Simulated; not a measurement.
# KS3Br (model structure): second-harmonic generation and kin

Aim: the second-order susceptibility of KS3Br (model structure), which has no centre of inversion. The structure is a model built here, which may or may not match a known phase. It was built so: All I replaced by Br and O replaced by S in the R3m structure of KIO3.

Main program and level: unnamed code; DFT, PBE, plane-wave PAW, default files, scalar-relativistic, independent-particle optical response without local fields.

This is a report of a sequence of runs, with most program output left out.

## (1) The structure

The structure is trigonal, space group R3m (No. 160). Conventional cell: a = 7.375 Å, b = 7.375 Å, c = 9.218 Å, α = 90.00°, β = 90.00°, γ = 120.00°. Nearest to Br lie 3 S at 2.08 Å. Nearest to K lie 12 S at 3.51 to 4.04 Å. Nearest to S lie 1 Br at 2.08 Å and 4 K at 3.51 to 4.04 Å. All I replaced by Br and O replaced by S in the R3m structure of KIO3. Farther neighbours and most contacts between anions are not listed.

## (2) Relaxation

The structure was built or cut out here, so it is relaxed before any spectrum is computed.

This step: DFT, PBE, plane-wave PAW, default files, scalar-relativistic, relaxation.

File input.yaml:

```yaml
crystal:
  lattice:
    - [3.687534, 2.12899875, 3.07282867]
    - [-3.687534, 2.12899875, 3.07282867]
    - [0.0, -4.2579975, 3.07282867]
  atoms:
    - { symbol: Br, position: [0.5, 0.5, 0.5] }
    - { symbol: K, position: [0.0093, 0.0093, 0.0093] }
    - { symbol: S, position: [0.1072, 0.5442, 0.5442] }
    - { symbol: S, position: [0.5442, 0.5442, 0.1072] }
    - { symbol: S, position: [0.5442, 0.1072, 0.5442] }
kpoints:
  mp_grid: { grid: [4, 4, 4] }
scf:
  occupations: { method: fermi_dirac, width: 0.05 }
hamiltonian:
  xc: pbe
  pseudopotentials: { kind: paw }
output:
  forces: true
  stress: true
relax:
  f_tol: 0.02
  max_steps: 50
  cell: {}
```

Launch:

```sh
dft run input.yaml --threads 2 --pin off --max-ram 5120MiB --backend cpu --events-out ev --progress --plain --runs-dir out
```

Wall time 43 s (2 threads of Arm Neoverse V1, shared host); peak memory 0.31 GiB.

Relaxation path:

| step | energy less that of the first step (eV) | largest force component (eV/Å) | pressure (GPa) | volume (Å³) |
| --- | --- | --- | --- | --- |
| 1 | 0.0000 | 2.2024 | 5.22 | 144.74 |
| 2 | -0.5957 | 0.4650 | 0.45 | 149.82 |
| 3 | -0.7224 | 0.1301 | -0.17 | 148.77 |
| 4 | -0.8613 | 0.1367 | 0.20 | 142.77 |
| 5 | -0.9414 | 0.2862 | 0.97 | 140.21 |
| 6 | -1.0005 | 0.3506 | 1.05 | 142.68 |
| 7 | -1.1216 | 0.9614 | 1.40 | 145.67 |
| 8 | -1.7686 | 1.9261 | 4.23 | 143.57 |
| 9 | -2.0776 | 1.4171 | 8.14 | 147.09 |
| 10 | -2.7744 | 0.7852 | 1.10 | 165.41 |
| 11 | -3.0448 | 0.8357 | 1.23 | 179.11 |
| 12 | -3.1660 | 0.4451 | 0.69 | 177.75 |
| 13 | -3.2777 | 0.2288 | -0.10 | 177.68 |
| 14 | -3.3652 | 0.2199 | -0.36 | 177.55 |
| 15 | -3.4698 | 0.2570 | -0.40 | 173.85 |
| 16 | -3.5128 | 0.2322 | 0.19 | 169.16 |
| 17 | -3.4948 | 0.1149 | 0.70 | 158.36 |
| 18 | -3.5269 | 0.0718 | -0.05 | 169.02 |
| 19 | -3.5320 | 0.0781 | -0.01 | 169.75 |
| 20 | -3.5330 | 0.0657 | -0.09 | 168.12 |
| 21 | -3.5332 | 0.0012 | 0.00 | 168.06 |
| 22* | -3.5351 | 0.0005 | 0.02 | 168.06 |

Relaxation steps marked * repeat the geometry before them on a plane-wave basis chosen anew for their cell, so energy and pressure can jump there. Relaxation step 17 was tried and not accepted.

Forces are held to the 6 operations that the run works with; a distortion that breaks them can't arise in this run.

```
conventional cell, symmetrised  before   after   change
                         a (Å)   7.375   7.575   +2.7 %
                         b (Å)   7.375   7.575   +2.7 %
                         c (Å)   9.218  10.147  +10.1 %
              volume (Å³/atom)   28.95   33.61  +16.1 %
```

The atoms that moved most (Å, as changes of fractional coordinates times the final cell):

```csv
atom,dx,dy,dz,length
Br1,0.000,0.000,-1.319,1.319
S3,-1.068,-0.617,0.274,1.264
S5,1.068,-0.617,0.274,1.264
S4,0.000,1.234,0.274,1.264
K2,0.000,0.000,0.498,0.498
```

Final coordinates:

```xyz
5
Lattice="3.7873 2.1866 3.3823 -3.7873 2.1866 3.3823 0.0000 -4.3732 3.3823" Properties=species:S:1:pos:R:3 pbc="T T T"
Br    0.0000    0.0000    3.7545
K     0.0000    0.0000    0.5926
S    -2.7235   -1.5724    4.3174
S     0.0000    3.1449    4.3174
S     2.7235   -1.5724    4.3174
```

The relaxation ends with a largest force component of 5.1e-4 eV/Å and a pressure of 0.02 GPa.

## (3) Ground state and bands

First the ground state: is it a metal or has it a gap?

This step: DFT, PBE, plane-wave PAW, default files, scalar-relativistic, ground state.

File input.yaml:

```yaml
crystal:
  lattice:
    - [3.7872630962, 2.1865773681, 3.3822926211]
    - [-3.7872630962, 2.1865773681, 3.3822926211]
    - [0.0, -4.3731547362, 3.3822926211]
  atoms:
    - { symbol: Br, position: [0.3700163366, 0.3700163366, 0.3700163366] }
    - { symbol: K, position: [0.0584057016, 0.0584057016, 0.0584057016] }
    - { symbol: S, position: [-0.0539270518, 0.6652025068, 0.6652025068] }
    - { symbol: S, position: [0.6652025068, 0.6652025068, -0.0539270518] }
    - { symbol: S, position: [0.6652025068, -0.0539270518, 0.6652025068] }
kpoints:
  mp_grid: { grid: [4, 4, 4] }
  band_path:
    path:
      - [[0.0, 0.0, 0.0], [0.5, 0.0, 0.0], [0.5, 0.4452891, -0.4452891]]
      - [[0.5547109, 0.5, 0.4452891], [0.5, 0.5, 0.5], [0.0, 0.0, 0.0], [0.47264455, 0.0, -0.47264455]]
      - [[0.52735545, 0.47264455, 0.0], [0.5, 0.5, 0.0], [0.52735545, 0.52735545, 0.4452891], [0.5, 0.5, 0.5]]
      - [[0.5, 0.0, 0.0], [0.5547109, 0.47264455, 0.47264455]]
    npoints: 7
scf:
  occupations: { method: fermi_dirac, width: 0.05 }
  n_extra_bands: 9
hamiltonian:
  xc: pbe
  pseudopotentials: { kind: paw }
output:
  forces: true
  stress: true
  populations: true
  write_bands: true
```

It took 9.7 s on 2 threads; peak memory 0.42 GiB; 19 s of CPU time.

Numbers from this step:

| Quantity | Value |
| --- | --- |
| free energy | -7028.5955 eV |
| Fermi energy | 2.540 eV |
| gap by band count | 1.520 eV |
| electrons | 34 |
| symmetry operations | 6 |
| pressure | 0.02160 GPa |
| volume | 168.1 Å³ |
| gap on the path | 1.520 eV |
| least direct gap on the path | 1.670 eV |

There is a gap, 1.52 eV on the path. The cell is left with a pressure of 0.0 GPa after its relaxation.

## (4) Spectrum

The spectrum is a sum over vertical transitions between filled and empty bands at the fixed density, so many empty bands are needed.

This step: DFT, PBE, plane-wave PAW, default files, scalar-relativistic, independent-particle optical response without local fields.

input.yaml, the sections that differ from step 3:

```yaml
kpoints:
  mp_grid: { grid: [4, 4, 4] }
scf:
  occupations: { method: fixed }
output:
  optics:
    e_range: [0, 30]
    de: 0.05
    sigma: 0.15
    nscf_kmesh: { grid: [6, 6, 6] }
    bands: auto
# crystal, hamiltonian: as in step 3
```

Wall time 96 s (2 threads); peak memory 1.2 GiB.

Numbers from this step:

```
electronic dielectric constant ε∞, mean over x, y and z (by symmetry where fewer were run)                                                          : 4.739
absorption onset, first axis (α over 10⁴ cm⁻¹, or the direct gap if that lies higher)                                                               : 1.709 eV
main peak of Im epsilon, first axis                                                                                                                 : 5.620 eV
centre of weight of the strongest loss peak in the window                                                                                           : 22.23 eV
photocurrent from vertical transitions in a film 500 nm thick on a perfect mirror (two passes), AM1.5G, no front reflection, all carriers collected : 21.92 mA/cm²
least direct gap on the mesh                                                                                                                        : 1.670 eV
bands summed                                                                                                                                        : 89
spectra valid up to                                                                                                                                 : 28.10 eV
program's estimate of the k-sum error in Im epsilon                                                                                                 : 0.06 %
electrons in the f-sum                                                                                                                              : 28.32
```

The Im ε has structure finer than the step of the table below, so its rows give means over 0.5 eV, whole bins alone (the curve runs from 0 to 25.9 eV). Peaks (eV: height): E ∥ x or y 3.50: 10.3, 5.60: 11.6, 6.65: 6.01, 7.80: 7.92, 9.30: 3.15; E ∥ z 3.50: 1.00, 7.15: 5.81, 9.25: 3.25, 10.70: 3.79, 21.30: 1.16.

Im ε against photon energy; means over each step:

| photon energy (eV) | E ∥ x or y | E ∥ z |
| --- | --- | --- |
| 1.0 | 0 | 0 |
| 1.5 | 0.0791 | 0.0363 |
| 2.0 | 0.937 | 0.139 |
| 2.5 | 2.83 | 0.261 |
| 3.0 | 4.95 | 0.493 |
| 3.5 | 9.68 | 0.821 |
| 4.0 | 5.14 | 0.634 |
| 4.5 | 0.247 | 0.130 |
| 5.0 | 0.171 | 0.0760 |
| 5.5 | 7.34 | 0.383 |
| 6.0 | 2.80 | 0.971 |
| 6.5 | 4.32 | 2.34 |
| 7.0 | 5.17 | 4.25 |
| 7.5 | 3.88 | 4.40 |
| 8.0 | 5.55 | 3.04 |
| 8.5 | 3.06 | 2.44 |
| 9.0 | 2.37 | 2.58 |
| 9.5 | 2.64 | 2.31 |
| 10.0 | 1.69 | 2.23 |
| 10.5 | 2.15 | 3.36 |
| 11.0 | 1.78 | 3.21 |
| 11.5 | 1.28 | 2.57 |
| 12.0 | 1.07 | 2.13 |
| 12.5 | 1.24 | 1.86 |
| 13.0 | 1.21 | 1.89 |
| 13.5 | 0.969 | 1.93 |
| 14.0 | 0.792 | 1.75 |
| 14.5 | 0.619 | 1.49 |
| 15.0 | 0.553 | 1.30 |
| 15.5 | 0.465 | 0.808 |
| 16.0 | 0.471 | 0.585 |
| 16.5 | 0.405 | 0.528 |
| 17.0 | 0.352 | 0.455 |
| 17.5 | 0.318 | 0.389 |
| 18.0 | 0.365 | 0.448 |
| 18.5 | 0.441 | 0.397 |
| 19.0 | 0.420 | 0.468 |
| 19.5 | 0.664 | 0.647 |
| 20.0 | 0.925 | 0.759 |
| 20.5 | 1.00 | 0.752 |
| 21.0 | 0.751 | 0.907 |
| 21.5 | 0.637 | 0.808 |
| 22.0 | 0.449 | 0.576 |
| 22.5 | 0.436 | 0.607 |
| 23.0 | 0.276 | 0.397 |
| 23.5 | 0.244 | 0.322 |
| 24.0 | 0.283 | 0.272 |
| 24.5 | 0.227 | 0.199 |
| 25.0 | 0.179 | 0.154 |
| 25.5 | 0.195 | 0.140 |

## (5) Second-order susceptibility

The static χ(2) follows from first-order wave functions by the 2n+1 theorem, local fields included.

This step: DFT, PBE, plane-wave PAW, default files, scalar-relativistic, static second-order response by perturbation theory.

Changes to input.yaml since step 4:

```diff
@@ -18,8 +18,3 @@
   pseudopotentials: { kind: paw }
-output:
-  optics:
-    e_range: [0, 30]
-    de: 0.05
-    sigma: 0.15
-    nscf_kmesh: { grid: [6, 6, 6] }
-    bands: auto
+dielectric:
+  raman: true
```

Wall time 4.4 min (2 threads); peak memory 1.1 GiB.

Read-outs, printed or worked out from the files:

- largest chi(2) component at low energy: 150.7 pm/V

Static second-order susceptibility; symmetry ties some of these components together. Chi2, by row:

```csv
component,χ(2) (pm/V),d (pm/V)
xxy,150.7,75.37
xxz,-27.78,-13.89
yyy,-150.7,-75.37
yyz,-27.78,-13.89
zzz,4.42,2.21
```

## (6) What came out

```json
{
  "gap on the path": "1.52 eV",
  "least direct gap on the path": "1.67 eV",
  "electronic dielectric constant ε∞, mean over x, y and z (by symmetry where fewer were run) (independent particles)": "4.74",
  "absorption onset, first axis (α over 10⁴ cm⁻¹, or the direct gap if that lies higher)": "1.71 eV",
  "main peak of Im epsilon, first axis": "5.62 eV",
  "centre of weight of the strongest loss peak in the window, first axis": "22.2 eV",
  "photocurrent from vertical transitions in a film 500 nm thick on a perfect mirror (two passes), AM1.5G, no front reflection, all carriers collected": "21.9 mA/cm²",
  "largest chi(2) component at low energy (second-order susceptibility)": "151 pm/V"
}
```

In words: The largest component at low energy is 151 pm/V. In the base spectrum excitons and phonon-assisted transitions are missing, and so are local fields; PBE gaps are as a rule too small, which pulls the onset down and ε∞ up. In the base run ε includes the program's bounded estimate of what the bands above those summed add. The cell grew by 16 % in the relaxation, which can come from the guessed start or, where layers or molecules are weakly bound, from the missing dispersion term; a larger cell lowers ε.

[Logs are printed without paths, hosts, clocks, repeated set-up lines and the standing remarks that a program may print on its own settings, such as how far it seeks lower states.]

[Hosts, paths, dates, database ids (printed as entryN), source tags and the programs' standing remarks are cut or masked in the printed files.]
